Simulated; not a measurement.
# What other settings do to the phonons of CdO (Monteponite, Fm-3m), part 2 of 2

Aim: a phonon run on CdO (Monteponite, Fm-3m) at the usual settings, then tests of other inputs against it.

DFT PBE+D3(BJ), scalar-relativistic, plane waves, PAW.

So far, highest frequency on the path or at a solved wavevector (cm⁻¹): step 3 (response at finite wavevector) 454.

### 5. Test: cold smearing 0.2 eV

The change under test: cold smearing 0.2 eV. Smearing changes how the states near the Fermi level or the gap screen a displacement. Against the base run the input also has a 2×2×2 q mesh.

File input.yaml:

```yaml
crystal:
  lattice:
    - [0.0, 2.3631629372, 2.3631629372]
    - [2.3631629372, 0.0, 2.3631629372]
    - [2.3631629372, 2.3631629372, 0.0]
  atoms:
    - { symbol: Cd, position: [0.0, 0.0, 0.0] }
    - { symbol: O, position: [0.5, 0.5, 0.5] }
kpoints:
  mp_grid: { grid: [16, 16, 16] }
hamiltonian:
  xc: pbe
  dispersion: d3bj
scf:
  occupations: { method: cold, width: 0.2 }
output:
  eigenvalues: true
phonons:
  method: dfpt
  qmesh: [2, 2, 2]
  temperatures: { t_max: 1000, t_step: 50 }
  qpath:
    path:
      - [[0.0, 0.0, 0.0], [0.5, 0.0, 0.5], [0.625, 0.25, 0.625]]
      - [[0.375, 0.375, 0.75], [0.0, 0.0, 0.0], [0.5, 0.5, 0.5], [0.5, 0.25, 0.75], [0.5, 0.0, 0.5]]
    npoints: 10
```

Command:

```sh
dft run input.yaml --threads 4 --pin off --max-ram 7168MiB --backend cpu --events-out ev --progress --plain --runs-dir out
```

Numbers of over 12 decimals in the logs are rounded to 6 here.

Output:

```text
[...]
Crystal: 2 atoms, lattice volume = 26.394 Å³
Basis set: ecut = 420 eV, 531 PW (Γ), exchange–correlation on 48×48×48 points (8 copies of the dense FFT grid, shifted against one another)
Bands: 17, of which v1, the nominal top of the filled ones, is band 13 counted from 1 (12 counted from 0)
Symmetry: 48 space group operations
k-points: 145 of 4096
[...]
SCF iter   1: F=—  HF=-8822.005034 eV  |F-HF|=—  |Δ(HF+E_count)|=         —  Δρ=9.97e-4  dr2=1.37e-4  ethr=1.77e-3  ⟨swp⟩=4.1  Hψ=10309  notcnv=0
[...]
SCF iter   8: F=-8822.005474 eV  HF=-8822.005474 eV  |F-HF|=5.46e-12  |Δ(HF+E_count)|=  5.64e-11  S|Δr|=    0.00e0  Δρ=1.19e-7  dr2=2.26e-12  ethr=1.00e-12  ⟨swp⟩=5.0  Hψ=9288  notcnv=0
SCF 1 converged in 8 iterations: F = -8822.005474 eV  dr2 = 2.26e-12
[...]
SCF iter   2: F=-8822.005474 eV  HF=-8822.005474 eV  |F-HF|=0.00e0  |Δ(HF+E_count)|=   1.56e-9  S|Δr|=    0.00e0  Δρ=7.12e-8  dr2=1.24e-12  ethr=1.00e-12  ⟨swp⟩=5.2  Hψ=9423  notcnv=0
SCF 2 converged in 2 iterations: F = -8822.005474 eV  dr2 = 1.24e-12
[...]
SCF converged after 8 iterations
[...]
Free energy (F): -8822.005474 eV
[...]
Internal energy: -8822.016229 eV  (E = F + TS)
E sigma→0 (E₀):  -8822.009059 eV
Entropy (-TS):   0.010755 eV (5.378 meV/atom)
Fermi energy:    12.380384 eV
[...]
--- Band table (eV; the first three rows and the last of 145) ---
  k-point 0: bands = [... 9 lower, 5.9723, 11.0552, 11.0552, 11.0552, 11.9076, 26.8580, 29.2680, 29.2680]
  k-point 1: bands = [... 9 lower, 5.9439, 10.5766, 11.1085, 11.1085, 12.4430, 26.4263, 28.6768, 28.8630]
  k-point 2: bands = [... 9 lower, 5.8892, 9.9179, 11.2573, 11.2573, 13.2753, 25.2489, 28.0102, 28.0102]
  k-point 144: bands = [... 9 lower, 6.5319, 9.4426, 9.4426, 10.5178, 18.2672, 21.2014, 21.2014, 22.9898]
[...]
ASR residual: 9.250e-5 → 0.000e0 eV/Å²; symmetrization residual: 6.158e-7 eV/Å²
[...]
ASR residual per site (eV/Å²): 1.33e-5 9.25e-5
  Γ frequencies (cm⁻¹): 0.00 0.00 0.00 249.52 249.52 249.52
--- Phonons (arbitrary-q DFPT): 3 irreducible q on the 2×2×2 mesh ---
[...]
interpolated dispersion: 62 rows × 6 modes
[...]
```

Elapsed: 1.7 min, on 4 threads of Arm Neoverse N1, shared host; peak memory 1.4 GiB; 6.5 min of CPU time.

This step gave:

```
sum-rule residual before enforcement                    : 9.25e-5 eV/Å²
highest frequency on the path or at a solved wavevector : 429.7 cm⁻¹
mean frequency                                          : 209.3 cm⁻¹
Debye temperature (second moment)                       : 434 K
logarithmic mean frequency                              : 181.9 cm⁻¹
highest optical mode at the zone centre (no LO-TO term) : 249.5 cm⁻¹
lowest optical zone-centre mode                         : 249.5 cm⁻¹
lowest mode on the q mesh (acoustic modes at Γ apart)   : 92.66 cm⁻¹
zero-point energy per atom                              : 38.92 meV
heat capacity at 300 K                                  : 22.59 J/(mol atoms K)
vibrational entropy at 300 K                            : 29.59 J/(mol atoms K)
```

Frequencies (cm⁻¹) solved at each irreducible wavevector; negative means imaginary. Frequencies by wavevector, by row:

```csv
q in reciprocal lattice units,star,mode 1,mode 2,mode 3,mode 4,mode 5,mode 6
0 0 0,1,0,0,0,249.5,249.5,249.5
0 0 -0.5,4,104.2,104.2,201.1,201.1,202.5,429.7
0 -0.5 -0.5,3,92.7,92.7,147.2,309.7,309.7,377.8
```

Patterns of degenerate modes are one choice out of their space. Modes at Γ, with each element's share of the kinetic energy:

```
mode  frequency (cm⁻¹)  symmetry  Cd %  O %
   1               0.0  acoustic    88   12
   2               0.0  acoustic    88   12
   3               0.0  acoustic    88   12
   4             249.5       T1u    12   88
   5             249.5       T1u    12   88
   6             249.5       T1u    12   88
```

With cold smearing 0.2 eV the modes at Γ move by up to 1.0 cm⁻¹.

### 6. Test: Methfessel-Paxton smearing 0.05 eV

The change under test: Methfessel-Paxton smearing 0.05 eV. Smearing changes how the states near the Fermi level or the gap screen a displacement. Against the base run the input also has a 2×2×2 q mesh.

input.yaml: that of step 5 with these lines changed.

```diff
@@ -14,3 +14,3 @@
 scf:
-  occupations: { method: cold, width: 0.2 }
+  occupations: { method: methfessel_paxton, width: 0.05 }
 output:
```

Output:

```text
[...]
Crystal: 2 atoms, lattice volume = 26.394 Å³
Basis set: ecut = 420 eV, 531 PW (Γ), exchange–correlation on 48×48×48 points (8 copies of the dense FFT grid, shifted against one another)
Bands: 17, of which v1, the nominal top of the filled ones, is band 13 counted from 1 (12 counted from 0)
Symmetry: 48 space group operations
k-points: 145 of 4096
[...]
SCF iter   1: F=—  HF=-8822.010269 eV  |F-HF|=—  |Δ(HF+E_count)|=         —  Δρ=1.08e-3  dr2=1.73e-4  ethr=1.77e-3  ⟨swp⟩=5.2  Hψ=11131  notcnv=0
[...]
SCF iter   7: F=-8822.010699 eV  HF=-8822.010699 eV  |F-HF|=1.82e-12  |Δ(HF+E_count)|=    0.00e0  S|Δr|=    0.00e0  Δρ=1.72e-8  dr2=4.44e-14  ethr=1.00e-12  ⟨swp⟩=4.9  Hψ=8521  notcnv=0
SCF 1 converged in 7 iterations: F = -8822.010699 eV  dr2 = 4.44e-14
[...]
SCF iter   2: F=-8822.010699 eV  HF=-8822.010699 eV  |F-HF|=1.82e-12  |Δ(HF+E_count)|=   1.26e-9  S|Δr|=    0.00e0  Δρ=3.23e-8  dr2=2.07e-13  ethr=1.00e-12  ⟨swp⟩=5.2  Hψ=9383  notcnv=0
SCF 2 converged in 2 iterations: F = -8822.010699 eV  dr2 = 2.07e-13
[...]
SCF converged after 7 iterations
[...]
Free energy (F): -8822.010699 eV
[...]
Internal energy: -8822.010830 eV  (E = F + TS)
E sigma→0 (E₀):  -8822.010732 eV
Entropy (-TS):   0.000132 eV (0.066 meV/atom)
Fermi energy:    12.364181 eV
[...]
--- Band table (eV; the first three rows and the last of 145) ---
  k-point 0: bands = [... 9 lower, 5.9736, 11.0571, 11.0571, 11.0571, 11.9084, 26.8581, 29.2684, 29.2684]
  k-point 1: bands = [... 9 lower, 5.9452, 10.5781, 11.1104, 11.1104, 12.4441, 26.4265, 28.6772, 28.8635]
  k-point 2: bands = [... 9 lower, 5.8905, 9.9193, 11.2592, 11.2592, 13.2765, 25.2493, 28.0106, 28.0106]
  k-point 144: bands = [... 9 lower, 6.5334, 9.4440, 9.4440, 10.5192, 18.2682, 21.2024, 21.2024, 22.9903]
[...]
ASR residual: 4.190e-6 → 0.000e0 eV/Å²; symmetrization residual: 6.350e-7 eV/Å²
[...]
ASR residual per site (eV/Å²): 4.19e-6 3.61e-6
  Γ frequencies (cm⁻¹): 0.00 0.00 0.00 248.17 248.17 248.17
--- Phonons (arbitrary-q DFPT): 3 irreducible q on the 2×2×2 mesh ---
[...]
interpolated dispersion: 62 rows × 6 modes
[...]
```

It took 1.7 min on 4 threads; peak memory 1.4 GiB; 6.5 min of CPU time.

This step gave:

```
sum-rule residual before enforcement                    : 4.19e-6 eV/Å²
highest frequency on the path or at a solved wavevector : 429.4 cm⁻¹
mean frequency                                          : 208.5 cm⁻¹
Debye temperature (second moment)                       : 433 K
logarithmic mean frequency                              : 181.1 cm⁻¹
highest optical mode at the zone centre (no LO-TO term) : 248.2 cm⁻¹
lowest optical zone-centre mode                         : 248.2 cm⁻¹
lowest mode on the q mesh (acoustic modes at Γ apart)   : 92.59 cm⁻¹
zero-point energy per atom                              : 38.77 meV
heat capacity at 300 K                                  : 22.61 J/(mol atoms K)
vibrational entropy at 300 K                            : 29.68 J/(mol atoms K)
```

Frequencies (cm⁻¹) solved at each irreducible wavevector; negative means imaginary. Frequencies by wavevector, by row:

| q in reciprocal lattice units | star | mode 1 | mode 2 | mode 3 | mode 4 | mode 5 | mode 6 |
| --- | --- | --- | --- | --- | --- | --- | --- |
| 0 0 0 | 1 | 0 | 0 | 0 | 248.2 | 248.2 | 248.2 |
| 0 0 -0.5 | 4 | 104 | 104 | 196.9 | 196.9 | 201.9 | 429.4 |
| 0 -0.5 -0.5 | 3 | 92.6 | 92.6 | 147.2 | 309.7 | 309.7 | 378.2 |

Patterns of degenerate modes are one choice out of their space. Modes at Γ, with each element's share of the kinetic energy:

| mode | frequency (cm⁻¹) | symmetry | Cd % | O % |
| --- | --- | --- | --- | --- |
| 1 | 0.0 | acoustic | 88 | 12 |
| 2 | 0.0 | acoustic | 88 | 12 |
| 3 | 0.0 | acoustic | 88 | 12 |
| 4 | 248.2 | T1u | 12 | 88 |
| 5 | 248.2 | T1u | 12 | 88 |
| 6 | 248.2 | T1u | 12 | 88 |

With Methfessel-Paxton smearing 0.05 eV the modes at Γ move by up to 0.3 cm⁻¹.

### 7. Test: Fermi-Dirac smearing 0.025 eV

The change under test: Fermi-Dirac smearing 0.025 eV. Smearing changes how the states near the Fermi level or the gap screen a displacement. Against the base run the input also has a 2×2×2 q mesh.

input.yaml: that of step 6 with these lines changed.

```diff
@@ -14,3 +14,3 @@
 scf:
-  occupations: { method: methfessel_paxton, width: 0.05 }
+  occupations: { method: fermi_dirac, width: 0.025 }
 output:
```

Output:

```text
[...]
Crystal: 2 atoms, lattice volume = 26.394 Å³
Basis set: ecut = 420 eV, 531 PW (Γ), exchange–correlation on 48×48×48 points (8 copies of the dense FFT grid, shifted against one another)
Bands: 17, of which v1, the nominal top of the filled ones, is band 13 counted from 1 (12 counted from 0)
Symmetry: 48 space group operations
k-points: 145 of 4096
[...]
SCF iter   1: F=—  HF=-8822.010393 eV  |F-HF|=—  |Δ(HF+E_count)|=         —  Δρ=1.05e-3  dr2=1.60e-4  ethr=1.77e-3  ⟨swp⟩=5.2  Hψ=11376  notcnv=0
[...]
SCF iter   7: F=-8822.010826 eV  HF=-8822.010826 eV  |F-HF|=1.82e-12  |Δ(HF+E_count)|=  2.00e-11  Δρ=5.58e-8  dr2=6.98e-13  ethr=1.00e-12  ⟨swp⟩=5.0  Hψ=9130  notcnv=0
SCF 1 converged in 7 iterations: F = -8822.010826 eV  dr2 = 6.98e-13
[...]
SCF iter   6: F=-8822.010826 eV  HF=-8822.010826 eV  |F-HF|=1.82e-12  |Δ(HF+E_count)|=    0.00e0  Δρ=1.90e-10  dr2=3.86e-18  ethr=1.00e-12  ⟨swp⟩=1.0  Hψ=5510  notcnv=0
SCF 2 converged in 6 iterations: F = -8822.010826 eV  dr2 = 3.86e-18
[...]
SCF converged after 7 iterations
Free energy (F): -8822.010826 eV
[...]
Internal energy: -8822.010613 eV  (E = F + TS)
E sigma→0 (E₀):  -8822.010719 eV
Entropy (-TS):   -0.000213 eV (-0.106 meV/atom)
Fermi energy:    12.412067 eV
[...]
--- Band table (eV; the first three rows and the last of 145) ---
  k-point 0: bands = [... 9 lower, 5.9733, 11.0561, 11.0561, 11.0561, 11.9080, 26.8579, 29.2682, 29.2682]
  k-point 1: bands = [... 9 lower, 5.9449, 10.5774, 11.1094, 11.1094, 12.4435, 26.4263, 28.6771, 28.8633]
  k-point 2: bands = [... 9 lower, 5.8902, 9.9186, 11.2583, 11.2583, 13.2759, 25.2490, 28.0105, 28.0105]
  k-point 144: bands = [... 9 lower, 6.5330, 9.4433, 9.4433, 10.5186, 18.2678, 21.2019, 21.2019, 22.9900]
[...]
ASR residual: 4.375e-5 → 0.000e0 eV/Å²; symmetrization residual: 5.587e-7 eV/Å²
[...]
ASR residual per site (eV/Å²): 1.01e-6 4.38e-5
  Γ frequencies (cm⁻¹): 0.00 0.00 0.00 248.27 248.27 248.27
--- Phonons (arbitrary-q DFPT): 3 irreducible q on the 2×2×2 mesh ---
[...]
interpolated dispersion: 62 rows × 6 modes
[...]
```

The job ended after 1.7 min (4 threads; peak memory 1.4 GiB).

This step gave:

```yaml
sum_rule_residual_before_enforcement: 4.38e-5 eV/Å²
highest_frequency_on_the_path_or_at_a_solved_wavevector: 429.2 cm⁻¹
logarithmic_mean_frequency: 181.2 cm⁻¹
highest_optical_mode_at_the_zone_centre_no_lo_to_term: 248.3 cm⁻¹
lowest_optical_zone_centre_mode: 248.3 cm⁻¹
lowest_mode_on_the_q_mesh_acoustic_modes_at_gamma_apart: 92.53 cm⁻¹
zero_point_energy_per_atom: 38.78 meV
```

Frequencies (cm⁻¹) solved at each irreducible wavevector; negative means imaginary. Frequencies by wavevector, by row:

| q in reciprocal lattice units | star | mode 1 | mode 2 | mode 3 | mode 4 | mode 5 | mode 6 |
| --- | --- | --- | --- | --- | --- | --- | --- |
| 0 0 0 | 1 | 0 | 0 | 0 | 248.3 | 248.3 | 248.3 |
| 0 0 -0.5 | 4 | 104 | 104 | 197.6 | 197.6 | 201.8 | 429.2 |
| 0 -0.5 -0.5 | 3 | 92.5 | 92.5 | 147.1 | 309.6 | 309.6 | 378.1 |

Patterns of degenerate modes are one choice out of their space. Modes at Γ, with each element's share of the kinetic energy:

```
mode  frequency (cm⁻¹)  symmetry  Cd %  O %
   1               0.0  acoustic    88   12
   2               0.0  acoustic    88   12
   3               0.0  acoustic    88   12
   4             248.3       T1u    12   88
   5             248.3       T1u    12   88
   6             248.3       T1u    12   88
```

With Fermi-Dirac smearing 0.025 eV the modes at Γ move by up to 0.2 cm⁻¹.

### 8. Results

```json
{
 "highest optical mode at the zone centre (no LO-TO term), base": "249 cm⁻¹",
 "lowest optical zone-centre mode, base": "249 cm⁻¹",
 "highest optical mode at the zone centre (no LO-TO term), cold smearing 0.2 eV": "250 cm⁻¹",
 "lowest optical zone-centre mode, cold smearing 0.2 eV": "250 cm⁻¹",
 "highest optical mode at the zone centre (no LO-TO term), Methfessel-Paxton smearing 0.05 eV": "248 cm⁻¹",
 "lowest optical zone-centre mode, Methfessel-Paxton smearing 0.05 eV": "248 cm⁻¹",
 "highest optical mode at the zone centre (no LO-TO term), Fermi-Dirac smearing 0.025 eV": "248 cm⁻¹",
 "lowest optical zone-centre mode, Fermi-Dirac smearing 0.025 eV": "248 cm⁻¹"
}
```

**Reading.** Of the tests that ran, the largest move (125.4 cm⁻¹) comes with a smaller cell. With a smaller cell the modes at Γ move by up to 125.4 cm⁻¹, and the result is not to be trusted. With cold smearing 0.2 eV the modes at Γ move by up to 1.0 cm⁻¹. With Methfessel-Paxton smearing 0.05 eV the modes at Γ move by up to 0.3 cm⁻¹. With Fermi-Dirac smearing 0.025 eV the modes at Γ move by up to 0.2 cm⁻¹. With no gap, or one that is small against the smearing, the frequencies hang on the k mesh and the smearing, most of all near Kohn anomalies. A semilocal functional can close a gap that the real compound would have, so the metallic treatment may be an artefact of the level. In the phonons the program treats the change of the C6 weights of the dispersion term with coordination only in part. These are harmonic frequencies at zero temperature: anharmonic shifts, linewidths and thermal expansion are left out.

[Logs are printed without paths, hosts, clocks, repeated set-up lines and the standing remarks that a program may print on its own settings, such as how far it seeks lower states.]

[Hosts, paths, dates, database ids (printed as entryN), source tags and the programs' standing remarks are cut or masked in the printed files.]
